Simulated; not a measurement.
# Defect states of As on the P site in GaP, part 2 of 2

Wanted: localised states, quasiparticle levels and excitons of As on the P site in GaP.

LDA, HSE06 and G0W0 in a supercell, plane waves, PAW. Known limits of the many-body steps: not at the basis limit; no spin-orbit coupling.

So far. Step 3 (The perfect supercell: G0W0): The gap on the mesh goes from 1.50 eV to 1.98 eV, a correction of +0.48 eV. Between the two edge states, bare exchange in place of the xc potential would open the gap by 5.58 eV, and correlation takes back 5.09 eV. Step 4 (The perfect supercell: HSE06): The gap stands +0.79 eV against LDA.

### Step 7. The defect cell: G0W0, 2×2×2 mesh, 683 empty bands, screening to 85 eV, PAW set soft_1 files

This step: G0W0 on LDA, plane waves, PAW; PAW set soft_1.

input.yaml

```yaml
crystal:
  lattice:
    - [-5.4505, 5.4505, -5.4505]
    - [5.4505, 5.4505, 5.4505]
    - [5.4505, -5.4505, -5.4505]
  atoms:
    - { symbol: Ga, position: [0.0, -0.0064536392, 0.0] }
    - { symbol: Ga, position: [0.2564536392, 0.5064536392, 0.2564536392] }
    - { symbol: Ga, position: [0.5004204651, 0.0009705757, 0.5004204651] }
    - { symbol: Ga, position: [0.7494498894, 0.4990294243, 0.7494498894] }
    - { symbol: Ga, position: [0.7435463608, 0.25, 0.0] }
    - { symbol: Ga, position: [0.0, 0.7495795349, 0.2505501106] }
    - { symbol: Ga, position: [0.2505501106, 0.25, 0.4995795349] }
    - { symbol: Ga, position: [0.5004204651, 0.7504204651, 0.7509705757] }
    - { symbol: Ga, position: [0.4995795349, 0.5005501106, 0.0] }
    - { symbol: Ga, position: [0.7494498894, -0.0005501106, 0.2490294243] }
    - { symbol: Ga, position: [0.0, 0.5005501106, 0.4995795349] }
    - { symbol: Ga, position: [0.2490294243, -0.0005501106, 0.7494498894] }
    - { symbol: Ga, position: [0.2505501106, 0.7495795349, 0.0] }
    - { symbol: Ga, position: [0.4995795349, 0.25, 0.2505501106] }
    - { symbol: Ga, position: [0.7509705757, 0.7504204651, 0.5004204651] }
    - { symbol: Ga, position: [0.0, 0.25, 0.7435463608] }
    - { symbol: As, position: [0.0, 0.25, 0.0] }
    - { symbol: P, position: [0.250876738, 0.7518900449, 0.250876738] }
    - { symbol: P, position: [0.5, 0.25, 0.5] }
    - { symbol: P, position: [0.7489866931, 0.7481099551, 0.7489866931] }
    - { symbol: P, position: [0.749123262, 0.5010133069, 0.0] }
    - { symbol: P, position: [0.0, -0.000876738, 0.2510133069] }
    - { symbol: P, position: [0.250876738, 0.500876738, 0.5018900449] }
    - { symbol: P, position: [0.4981099551, -0.0010133069, 0.7489866931] }
    - { symbol: P, position: [0.5, 0.75, 0.0] }
    - { symbol: P, position: [0.749123262, 0.25, 0.2510133069] }
    - { symbol: P, position: [0.0, 0.75, 0.5] }
    - { symbol: P, position: [0.2510133069, 0.25, 0.749123262] }
    - { symbol: P, position: [0.2510133069, -0.000876738, 0.0] }
    - { symbol: P, position: [0.5018900449, 0.500876738, 0.250876738] }
    - { symbol: P, position: [0.7489866931, -0.0010133069, 0.4981099551] }
    - { symbol: P, position: [0.0, 0.5010133069, 0.749123262] }
kpoints:
  mp_grid: { grid: [2, 2, 2] }
hamiltonian:
  xc: lda
  pseudopotentials: { kind: paw, paw: { folder: soft_1 }, xc_functional: pbe }
scf:
  occupations: { method: fixed }
gw:
  n_empty_bands: 683
  ecut_chi: 85.0
  qp_bands: [v5, c5]
  screening: { model: contour_deformation }
```

On the command line:

```console
$ dft run input.yaml --threads 8 --pin off --max-ram 17510MiB --backend cpu --events-out ev --progress --plain --runs-dir out
```

Numbers of over 12 decimals in the logs are rounded to 6 here.

Log:

```text
[...]
Crystal: 32 atoms, lattice volume = 647.693 Å³
Basis set: ecut = 420 eV, 12623 PW (Γ)
Bands: 181, of which v1, the nominal top of the filled ones, is band 149 counted from 1 (148 counted from 0)
Symmetry: 24 space group operations
[...]
k-points: 3 of 8
[...]
SCF iter   1: F=—  HF=-74990.708057 eV  |F-HF|=—  |Δ(HF+E_count)|=         —  Δρ=4.36e-2  dr2=1.04e1  ethr=3.10e-3  ⟨swp⟩=6.0  Hψ=1778  notcnv=0  defer=83
[...]
SCF iter  11: F=-74987.665704 eV  HF=-74987.665704 eV  |F-HF|=4.66e-10  |Δ(HF+E_count)|=   7.79e-8  Δρ=7.14e-7  dr2=3.27e-9  ethr=2.45e-11  ⟨swp⟩=3.0  Hψ=1377  notcnv=0
SCF 1 converged in 11 iterations: F = -74987.665704 eV  dr2 = 3.27e-9
[...]
G₀W₀ screening: q 1/3
[... further progress lines ...]
[...]
SCF converged after 11 iterations
Free energy (F): -74987.665704 eV
[...]
Internal energy: -74987.665704 eV  (E = F + TS)
E sigma→0 (E₀):  -74987.665704 eV
Fermi energy:    6.977226 eV
[...]
--- Band table (eV) ---
  k-point 0: bands = [... 145 lower, 5.8430, 6.9772, 6.9772, 6.9772, 8.3737, 8.4746, 8.4746, 8.5541, ... 28 higher]
  k-point 1: bands = [... 145 lower, 5.6132, 5.6510, 6.6568, 6.7397, 8.9558, 9.0262, 9.5194, 9.5247, ... 28 higher]
  k-point 2: bands = [... 145 lower, 5.8098, 5.9112, 5.9112, 5.9112, 8.4392, 8.4487, 8.4487, 8.4487, ... 28 higher]
[...]
0   145      5.8430   -16.4310     1.7574   -14.5770  0.7567     5.7462     5.7464  root
     0   146      5.8430   -16.4310     1.7574   -14.5770  0.7567     5.7462     5.7464  root
     0   147      6.9772   -17.1500     1.4433   -15.6448  0.7616     6.9152     6.9153  root
     0   148      6.9772   -17.1500     1.4433   -15.6448  0.7616     6.9152     6.9153  root
     0   149      6.9772   -17.1500     1.4433   -15.6448  0.7616     6.9152     6.9153  root
     0   150      8.3737    -7.0730    -3.6301   -11.1284  0.7869     8.8018     8.7990  root
     0   151      8.4746    -6.9685    -3.6459   -11.0197  0.7870     8.8825     8.8799  root
     0   152      8.4746    -6.9685    -3.6459   -11.0197  0.7870     8.8825     8.8799  root
     0   153      8.5541   -10.8853    -3.8893   -15.7333  0.7733     9.5310     9.5128  root
     0   154      8.6350    -7.9673    -3.6998   -12.2522  0.7801     9.2258     9.2201  root
     1   145      5.5623   -16.0449     1.7609   -14.1748  0.7535     5.4529     5.4531  root
     1   146      5.6132   -15.9186     1.6900   -14.1359  0.7558     5.5203     5.5205  root
     1   147      5.6510   -16.2371     1.8004   -14.3319  0.7557     5.5460     5.5462  root
     1   148      6.6568   -16.9935     1.5371   -15.3824  0.7594     6.5827     6.5828  root
[...]
2   150      8.4392    -9.5660    -3.6638   -14.0255  0.7787     9.2459     9.2349  root
     2   151      8.4487    -9.4773    -3.6837   -13.9264  0.7776     9.2241     9.2139  root
     2   152      8.4487    -9.4773    -3.6837   -13.9264  0.7776     9.2241     9.2139  root
     2   153      8.4487    -9.4773    -3.6837   -13.9264  0.7776     9.2241     9.2139  root
     2   154      8.9666    -7.6194    -3.7382   -11.9670  0.7801     9.5823     9.5760  root
```

Run time: 5.3 min. Hardware: 8 threads of Arm Neoverse V2, shared host; peak memory 7.3 GiB; 40 min of CPU time.

This step gave:

* bands summed: 832
* RPA ε∞ on this mesh (eigenvalues): 12.74, 12.74, 12.74
* plane waves in the screening matrix: 1157
* q-points in the mesh: 8
* G0W0, highest filled to lowest empty level: 1.884 eV
* k of the highest filled level: 0, 0, 0
* k of the lowest empty level: 0, 0, 0
* the same at the start: 1.396 eV
* Z of the highest filled level: 0.7616
* Z of the lowest empty level: 0.7869
* least direct G0W0 gap on the computed points: 1.884 eV

The gap on the mesh goes from 1.40 eV to 1.88 eV, a correction of +0.49 eV. Between the two edge states, bare exchange in place of the xc potential would open the gap by 5.56 eV, and correlation takes back 5.07 eV.

### Step 8. The defect cell: HSE06

This step: DFT, HSE06, plane waves, PAW; PAW set soft_1.

input.yaml, as its differences from that of step 7:

```diff
@@ -41,10 +41,12 @@
 hamiltonian:
-  xc: lda
-  pseudopotentials: { kind: paw, paw: { folder: soft_1 }, xc_functional: pbe }
+  xc: hse06
+  pseudopotentials: { kind: paw, paw: { folder: soft_1 } }
 scf:
   occupations: { method: fixed }
-gw:
-  n_empty_bands: 683
-  ecut_chi: 85.0
-  qp_bands: [v5, c5]
-  screening: { model: contour_deformation }
+  n_extra_bands: 7
+output:
+  eigenvalues: true
+  write_density: true
+  write_potential: true
+  elf: true
+  volumetric_format: npy
```

Log:

```text
[...]
Crystal: 32 atoms, lattice volume = 647.693 Å³
Basis set: ecut = 420 eV, 12623 PW (Γ)
Bands: 156, of which v1, the nominal top of the filled ones, is band 149 counted from 1 (148 counted from 0)
Symmetry: 24 space group operations
[...]
k-points: 3 of 8
[...]
SCF iter   1: F=—  HF=-76734.260984 eV  |F-HF|=—  |Δ(HF+E_count)|=         —  Δρ=4.45e-2  dr2=1.07e1  ethr=1.00e-1  ⟨swp⟩=4.7  Hψ=1434  notcnv=0
[...]
SCF iter   7: F=-76732.962232 eV  HF=-76732.962248 eV  |F-HF|=1.58e-5  |Δ(HF+E_count)|=   7.39e-5  Δρ=1.60e-4  dr2=1.08e-4  ethr=1.35e-7  ⟨swp⟩=4.3  Hψ=1493  notcnv=0
SCF 1 stopped early in 7 iterations: F = -76732.962232 eV  dr2 = 1.08e-4
[...]
Frozen-core exchange: fock
SCF iter   1: F=—  HF=-76750.824490 eV  |F-HF|=—  |Δ(HF+E_count)|=         —  Δρ=1.41e-2  dr2=5.28e-1  ethr=3.63e-7  ⟨swp⟩=9.3  Hψ=3530  notcnv=0
[...]
SCF iter   5: F=-76750.726777 eV  HF=-76750.726777 eV  |F-HF|=4.76e-9  |Δ(HF+E_count)|=   8.82e-8  Δρ=5.18e-7  dr2=1.45e-8  ethr=5.31e-11  ⟨swp⟩=3.7  Hψ=1376  notcnv=0
SCF 3 converged in 5 iterations: F = -76750.726777 eV  dr2 = 1.45e-8
[...]
the search or the solves at the SCF's close seem to have found levels that the self-consistency loop had missed (the run counts 1). By its estimate they hold under 1e-12 electrons; where the run keeps them, the occupations were computed again with them
[...]
Free energy (F): -76750.726773 eV
Frozen-core exchange: fock
[...]
Internal energy: -76750.726773 eV  (E = F + TS)
E sigma→0 (E₀):  -76750.726773 eV
Fermi energy:    6.790356 eV
[...]
--- Band table (eV) ---
  k-point 0: bands = [... 145 lower, 5.5914, 6.7904, 6.7904, 6.7904, 8.9741, 9.0733, 9.0733, 9.3247, ... 3 higher]
  k-point 1: bands = [... 145 lower, 5.3901, 5.3957, 6.4458, 6.5442, 9.6355, 9.7051, 10.2893, 10.2938, ... 3 higher]
  k-point 2: bands = [... 145 lower, 5.5339, 5.6573, 5.6573, 5.6573, 9.2600, 9.2600, 9.2600, 9.2638, ... 3 higher]
```

The job ended after 90 s (8 threads; peak memory 7 GiB).

Numbers from this step:

```yaml
highest_filled_to_lowest_empty_level: 2.184 eV
highest_filled_level_at: k = Γ
lowest_empty_level_at: k = Γ
least_direct_gap: 2.184 eV
exact_exchange_fraction: 0.25
```

The gap stands +0.79 eV against LDA.

### Step 9. Levels and corrections

Bands near the gap of the defect cell: share of density within 3 Å of the centre, width over the mesh, and mean G0W0 correction less that of v1. Within a degenerate set only the sum of the shares has meaning.

```
band  share near centre  LDA width (eV)  mean correction (eV)     Z
  v5               0.17            0.28                 −0.03  0.75
  v4               0.23            0.23                 −0.03  0.76
  v3               0.32            1.33                 −0.01  0.76
  v2               0.09            1.07                −0.005  0.76
  v1               0.21            1.07                 +0.00  0.76
  c1               0.09            0.58                 +0.66  0.78
  c2               0.23            0.58                 +0.64  0.78
  c3               0.09            1.07                 +0.70  0.78
  c4               0.13            1.08                 +0.88  0.77
  c5               0.10            0.90                 +0.71  0.78
```

| level | gap, perfect (eV) | highest filled to lowest empty, defect cell (eV) |
| --- | --- | --- |
| LDA | 1.50 | 1.40 |
| HSE06 | 2.29 | 2.18 |
| G0W0 | 1.98 | 1.88 |

### Step 10. Summary of results

```json
{
  "LDA, defect cell": "1.40 eV",
  "HSE06, defect cell": "2.18 eV",
  "G0W0, defect cell": "1.88 eV",
  "G0W0, perfect cell": "1.98 eV",
  "supercell": "32 atoms, 2×2×2 mesh",
  "known limits": "not at the basis limit; no spin-orbit coupling"
}
```

No band shown gathers strongly near the centre, so the defect puts no clear level into the gap. G0W0 opens the host gap by +0.48 eV and the separation of highest filled and lowest empty level in the defect cell by +0.49 eV. Levels are vertical, at one geometry; charge transition levels would need relaxation in each state. The many-body steps are scalar-relativistic: spin-orbit coupling is not in them.

[Paths, hosts, dates, memory and timing lines, banners, echoed tables and standing remarks are left out of the program output.]

[Logs are printed without paths, hosts, clocks, repeated set-up lines and the standing remarks that a program may print on its own settings, such as how far it seeks lower states.]

[Runs of the session that timed out or met a known fault of the program may be left out.]

[Cells called generated may have been cut or substituted from an entry of the Crystallography Open Database or the Materials Project.]

[Hosts, paths, dates, database ids (printed as entryN), source tags and the programs' standing remarks are cut or masked in the printed files.]
